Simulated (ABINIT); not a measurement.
**Ag (Silver): phonons and their coupling to the electrons**

How strong is the electron-phonon coupling in Ag (Silver)?

Calculated with ABINIT 10.8.3; DFT PBEsol, scalar-relativistic, plane waves, PseudoDojo norm-conserving pseudopotentials.

## (1) The starting structure

It takes space group Fm-3m (No. 225, cubic). The conventional cell has a = 4.085 Å, b = 4.085 Å, c = 4.085 Å, α = 90.00°, β = 90.00°, γ = 90.00°. Nearest to Ag lie 12 Ag at 2.89 Å.

## (2) A probe with smearing

A first run with smearing and empty bands tells whether the crystal has a gap, which decides between fixed occupations and smearing later on.

File probe.abi:

```
# ground state
tolvrs 1.0d-08
prtden 1
prtwf 1

# basis, mesh and filling
ecut 37.0
ngkpt 8 8 8
nshiftk 1
shiftk 0.0 0.0 0.0
istwfk *1
occopt 7
tsmear 0.005
nband 16
nstep 100
diemac 9.0
prtebands 0
prtgsr 0

# cell and atoms
acell 5.459200992 5.459200992 5.459200992
rprim 
    0.0 0.7071067812 0.7071067812
    0.7071067812 0.0 0.7071067812
    0.7071067812 0.7071067812 0.0
ntypat 1
znucl 47
natom 1
typat 1
xred 
    0.0 0.0 0.0
pp_dirpath "./pseudo"
pseudos "Ag.upf"
```

Run with:

```console
$ OMP_NUM_THREADS=1 mpirun -n 8 abinit probe.abi > probe.log
```

Numbers of over 12 decimals in the logs are rounded to 6 here.

probe.abo, the main output file:

```text
[banners, grids, parts of the stress and lines that vanish by symmetry left out]
- input  file    -> probe.abi
- output file    -> probe.abo
- root for input  files -> probei
[...]
Symmetries : space group Fm -3 m (#225); Bravais cF (face-center cubic)
[...]
mpw =        1254          nfft =       27000          nkpt =          29
[...]
== DATASET  1 ==================================================================
[...]
cutoff_energies: {ecut:  37.0, pawecutdg:  -1.0, }
[...]
ETOT  1  -154.84363765800    -1.548E+02 1.149E-01 6.550E+01
 ETOT  2  -154.86702720630    -2.339E-02 5.213E-03 9.101E+01
 ETOT  3  -154.89657783068    -2.955E-02 1.066E-03 1.292E-02
 ETOT  4  -154.89658443246    -6.602E-06 1.444E-03 5.822E-04
 ETOT  5  -154.89658458308    -1.506E-07 4.140E-04 7.304E-06
 ETOT  6  -154.89658458459    -1.512E-09 3.566E-04 2.841E-07
 ETOT  7  -154.89658458467    -7.196E-11 1.619E-04 1.513E-09
 At SCF step    7       vres2   =  1.51E-09 < tolvrs=  1.00E-08 =>converged.
[...]
sigma(1 1)=  1.33038293E-04  sigma(3 2)=  0.00000000E+00
  sigma(2 2)=  1.33038293E-04  sigma(3 1)=  0.00000000E+00
  sigma(3 3)=  1.33038293E-04  sigma(2 1)=  0.00000000E+00
[...]
convergence: {deltae: -7.196E-11, res2:  1.513E-09, residm:  1.619E-04, diffor: null, }
etotal    :  -1.54896585E+02
[...]
sigma(1 1)=  1.33038293E-04  sigma(3 2)=  0.00000000E+00
  sigma(2 2)=  1.33038293E-04  sigma(3 1)=  0.00000000E+00
  sigma(3 3)=  1.33038293E-04  sigma(2 1)=  0.00000000E+00
[...]
- sigma(1 1)=  3.91412171E+00  sigma(3 2)=  0.00000000E+00
- sigma(2 2)=  3.91412171E+00  sigma(3 1)=  0.00000000E+00
- sigma(3 3)=  3.91412171E+00  sigma(2 1)=  0.00000000E+00
[...]
fcart     -0.0000000000E+00 -0.0000000000E+00 -0.0000000000E+00
           strten      1.3303829278E-04  1.3303829278E-04  1.3303829278E-04
================================================================================

[key lines of the parts left out:]
pressure_GPa:  -3.9141E+00
```

The job ended after 3.6 s (8 MPI ranks of AMD EPYC 7B13 (Zen 3), shared host; 27 s of CPU time).

Read from the output:

| Property | Result |
| --- | --- |
| volume per atom | 17.05 Å³ |
| pressure | -3.914 GPa |
| gap on the k-mesh | 0 eV |

No gap opens on this mesh, so smearing is kept; the printed pressure holds the stress of the finite basis too.

## (3) Relaxation

The harmonic expansion needs vanishing forces, and a free crystal bears no stress, so cell and atoms are brought to rest. Stress is more sensitive to the basis than forces are: the last 3 Ha under the cutoff are smoothed with ecutsm, and the cutoff is raised above that of the later runs.

File relax.abi:

```
# relaxation
ionmov 2
optcell 2
dilatmx 1.08
ntime 40
tolmxf 1.0d-05
tolvrs 1.0d-14
prtwf 0
prtden 0
chksymtnons 0

# basis, mesh and filling
ecut 46.0
ecutsm 3.0
ngkpt 12 12 12
nshiftk 1
shiftk 0.0 0.0 0.0
istwfk *1
occopt 7
tsmear 0.01
nband 16
nstep 100
diemac 1000000.0
prtebands 0
prtgsr 0

# cell and atoms
acell 5.459200992 5.459200992 5.459200992
rprim 
    0.0 0.7071067812 0.7071067812
    0.7071067812 0.0 0.7071067812
    0.7071067812 0.7071067812 0.0
ntypat 1
znucl 47
natom 1
typat 1
xred 
    0.0 0.0 0.0
pp_dirpath "./pseudo"
pseudos "Ag.upf"
```

Run with:

```console
$ OMP_NUM_THREADS=1 mpirun -n 8 abinit relax.abi > relax.log
```

relax.abo, the main output file:

```text
[banners, grids, parts of the stress and lines that vanish by symmetry left out]
- input  file    -> relax.abi
- output file    -> relax.abo
- root for input  files -> relaxi
[...]
Symmetries : space group Fm -3 m (#225); Bravais cF (face-center cubic)
[...]
mpw =        2200          nfft =       64000          nkpt =          72
[...]
== DATASET  1 ==================================================================
[...]
cutoff_energies: {ecut:  46.0, pawecutdg:  -1.0, }
[...]
ETOT  1  -154.83924185406    -1.548E+02 1.359E-01 1.499E+02
 ETOT  2  -154.87435708866    -3.512E-02 4.112E-03 1.729E+02
 ETOT  3  -154.89816819689    -2.381E-02 3.382E-03 3.643E-02
 ETOT  4  -154.89817614901    -7.952E-06 4.023E-03 7.409E-04
 ETOT  5  -154.89817619645    -4.743E-08 1.430E-03 1.252E-05
[...]
At SCF step   10       vres2   =  2.45E-17 < tolvrs=  1.00E-14 =>converged.
[...]
sigma(1 1)=  8.39746405E-05  sigma(3 2)=  0.00000000E+00
  sigma(2 2)=  8.39746405E-05  sigma(3 1)=  0.00000000E+00
  sigma(3 3)=  8.39746405E-05  sigma(2 1)=  0.00000000E+00
[...]
convergence: {deltae:  4.235E-12, res2:  2.452E-17, residm:  1.652E-04, diffor: null, }
etotal    :  -1.54898176E+02
[...]
ETOT  1  -154.89526016942    -1.549E+02 5.569E-02 2.526E+01
[...]
At SCF step    9       vres2   =  3.05E-16 < tolvrs=  1.00E-14 =>converged.
[...]
sigma(1 1)=  5.66928101E-05  sigma(3 2)=  0.00000000E+00
  sigma(2 2)=  5.66928101E-05  sigma(3 1)=  0.00000000E+00
  sigma(3 3)=  5.66928101E-05  sigma(2 1)=  0.00000000E+00
[...]
convergence: {deltae:  6.253E-12, res2:  3.052E-16, residm:  2.236E-03, diffor: null, }
etotal    :  -1.54898237E+02
[...]
ETOT  1  -154.88668114465    -1.549E+02 8.655E-04 1.003E+02
[...]
At SCF step   10       vres2   =  1.04E-18 < tolvrs=  1.00E-14 =>converged.
[...]
sigma(1 1)= -2.79414508E-06  sigma(3 2)=  0.00000000E+00
  sigma(2 2)= -2.79414508E-06  sigma(3 1)=  0.00000000E+00
  sigma(3 3)= -2.79414508E-06  sigma(2 1)=  0.00000000E+00
[...]
convergence: {deltae: -8.328E-12, res2:  1.038E-18, residm:  6.132E-07, diffor: null, }
etotal    :  -1.54898285E+02
[...]
ETOT  1  -154.89825838147    -1.549E+02 4.711E-07 2.291E-01
[...]
ETOT  7  -154.89828541256     1.029E-11 6.110E-07 2.829E-13
 ETOT  8  -154.89828541257    -1.305E-11 3.412E-07 4.748E-16
 At SCF step    8       vres2   =  4.75E-16 < tolvrs=  1.00E-14 =>converged.
[...]
sigma(1 1)=  8.46626958E-08  sigma(3 2)=  0.00000000E+00
  sigma(2 2)=  8.46626958E-08  sigma(3 1)=  0.00000000E+00
  sigma(3 3)=  8.46626958E-08  sigma(2 1)=  0.00000000E+00
[...]
convergence: {deltae: -1.305E-11, res2:  4.748E-16, residm:  3.412E-07, diffor: null, }
etotal    :  -1.54898285E+02
[...]
At Broyd/MD step   4, gradients are converged :
[...]
sigma(1 1)=  8.46626958E-08  sigma(3 2)=  0.00000000E+00
  sigma(2 2)=  8.46626958E-08  sigma(3 1)=  0.00000000E+00
  sigma(3 3)=  8.46626958E-08  sigma(2 1)=  0.00000000E+00
[...]
- sigma(1 1)=  2.49086251E-03  sigma(3 2)=  0.00000000E+00
- sigma(2 2)=  2.49086251E-03  sigma(3 1)=  0.00000000E+00
- sigma(3 3)=  2.49086251E-03  sigma(2 1)=  0.00000000E+00
[...]
fcart     -0.0000000000E+00 -0.0000000000E+00 -0.0000000000E+00
           strten      8.4662695826E-08  8.4662695791E-08  8.4662695805E-08
================================================================================

[key lines of the parts left out:]
pressure_GPa:  -2.4909E-03
Total energy (etotal) [Ha]= -1.54898285412572E+02
```

Run time: 37 s. Hardware: 8 MPI ranks.

Step by step:

| step | energy less that of the first step (eV) | largest force (eV/Å) | volume (Å³) |
| --- | --- | --- | --- |
| 1 | 0.0000 | 0.0000 | 17.05 |
| 2 | -0.0017 | 0.0000 | 16.92 |
| 3 | -0.0030 | 0.0000 | 16.66 |
| 4 | -0.0030 | 0.0000 | 16.67 |

| conventional cell, symmetrised | before | after | change |
| --- | --- | --- | --- |
| a (Å) | 4.085 | 4.055 | -0.7 % |
| b (Å) | 4.085 | 4.055 | -0.7 % |
| c (Å) | 4.085 | 4.055 | -0.7 % |
| volume (Å³/atom) | 17.05 | 16.67 | -2.2 % |

Final coordinates:

```xyz
1
Lattice="0.0000 2.0276 2.0276 2.0276 0.0000 2.0276 2.0276 2.0276 0.0000" Properties=species:S:1:pos:R:3 pbc="T T T"
Ag    0.0000    0.0000    0.0000
```

Read from the output:

```yaml
volume_per_atom: 16.67 Å³
pressure: -0.002491 GPa
```

The volume changes by -2.2 % in this run and stands -2.2 % from the first cell.

## (4) Self-consistent run for the response

The response is built on these wavefunctions, so the potential is converged far more tightly than an energy would need. Smearing stays on, as the first look found no gap above 0.3 eV.

File gs.abi:

```
# ground state
tolvrs 1.0d-16
prtden 1
prtwf 1

# basis, mesh and filling
ecut 37.0
ngkpt 12 12 12
nshiftk 1
shiftk 0.0 0.0 0.0
istwfk *1
occopt 7
tsmear 0.01
nband 16
nstep 100
diemac 1000000.0
prtebands 0
prtgsr 0

# cell and atoms
acell 5.418814084 5.418814084 5.418814084
rprim 
    0.0 0.7071067812 0.7071067812
    0.7071067812 0.0 0.7071067812
    0.7071067812 0.7071067812 0.0
ntypat 1
znucl 47
natom 1
typat 1
xred 
    0.0 0.0 0.0
pp_dirpath "./pseudo"
pseudos "Ag.upf"
```

Run with:

```console
$ OMP_NUM_THREADS=1 mpirun -n 8 abinit gs.abi > gs.log
```

gs.abo, the main output file:

```text
[banners, grids, parts of the stress and lines that vanish by symmetry left out]
- input  file    -> gs.abi
- output file    -> gs.abo
- root for input  files -> gsi
[...]
Symmetries : space group Fm -3 m (#225); Bravais cF (face-center cubic)
[...]
mpw =        1243          nfft =       27000          nkpt =          72
[...]
== DATASET  1 ==================================================================
[...]
cutoff_energies: {ecut:  37.0, pawecutdg:  -1.0, }
[...]
ETOT  1  -154.84473994403    -1.548E+02 9.926E-02 6.619E+01
 ETOT  2  -154.87280346049    -2.806E-02 1.213E-02 7.741E+01
 ETOT  3  -154.89776017844    -2.496E-02 2.039E-03 8.180E-03
 ETOT  4  -154.89776481114    -4.633E-06 2.339E-03 2.259E-04
 ETOT  5  -154.89776483662    -2.548E-08 2.878E-04 5.250E-06
[...]
ETOT  9  -154.89776483733     5.059E-12 1.786E-04 7.804E-16
 ETOT 10  -154.89776483734    -3.496E-12 1.446E-04 1.066E-17
 At SCF step   10       vres2   =  1.07E-17 < tolvrs=  1.00E-16 =>converged.
[...]
sigma(1 1)=  6.65090754E-05  sigma(3 2)=  0.00000000E+00
  sigma(2 2)=  6.65090754E-05  sigma(3 1)=  0.00000000E+00
  sigma(3 3)=  6.65090754E-05  sigma(2 1)=  0.00000000E+00
[...]
convergence: {deltae: -3.496E-12, res2:  1.066E-17, residm:  1.446E-04, diffor: null, }
etotal    :  -1.54897765E+02
[...]
sigma(1 1)=  6.65090754E-05  sigma(3 2)=  0.00000000E+00
  sigma(2 2)=  6.65090754E-05  sigma(3 1)=  0.00000000E+00
  sigma(3 3)=  6.65090754E-05  sigma(2 1)=  0.00000000E+00
[...]
- sigma(1 1)=  1.95676456E+00  sigma(3 2)=  0.00000000E+00
- sigma(2 2)=  1.95676456E+00  sigma(3 1)=  0.00000000E+00
- sigma(3 3)=  1.95676456E+00  sigma(2 1)=  0.00000000E+00
[...]
fcart     -0.0000000000E+00 -0.0000000000E+00 -0.0000000000E+00
           strten      6.6509075447E-05  6.6509075447E-05  6.6509075447E-05
================================================================================

[key lines of the parts left out:]
pressure_GPa:  -1.9568E+00
```

Elapsed: 6.9 s, on 8 MPI ranks.

Read from the output:

```
pressure : -1.957 GPa
```

The cell stands at -2.0 GPa: the relaxation ran with a smoothed and higher cutoff, and the difference is a stress of the finite basis.

[end of part 1 of 5]

[Host names and launcher messages were left out of these logs when they were recorded.]

[Logs are printed without paths, hosts, clocks, repeated set-up lines and the standing remarks that a program may print on its own settings, such as how far it seeks lower states.]

[Hosts, paths, dates, database ids (printed as entryN), source tags and the programs' standing remarks are cut or masked in the printed files.]
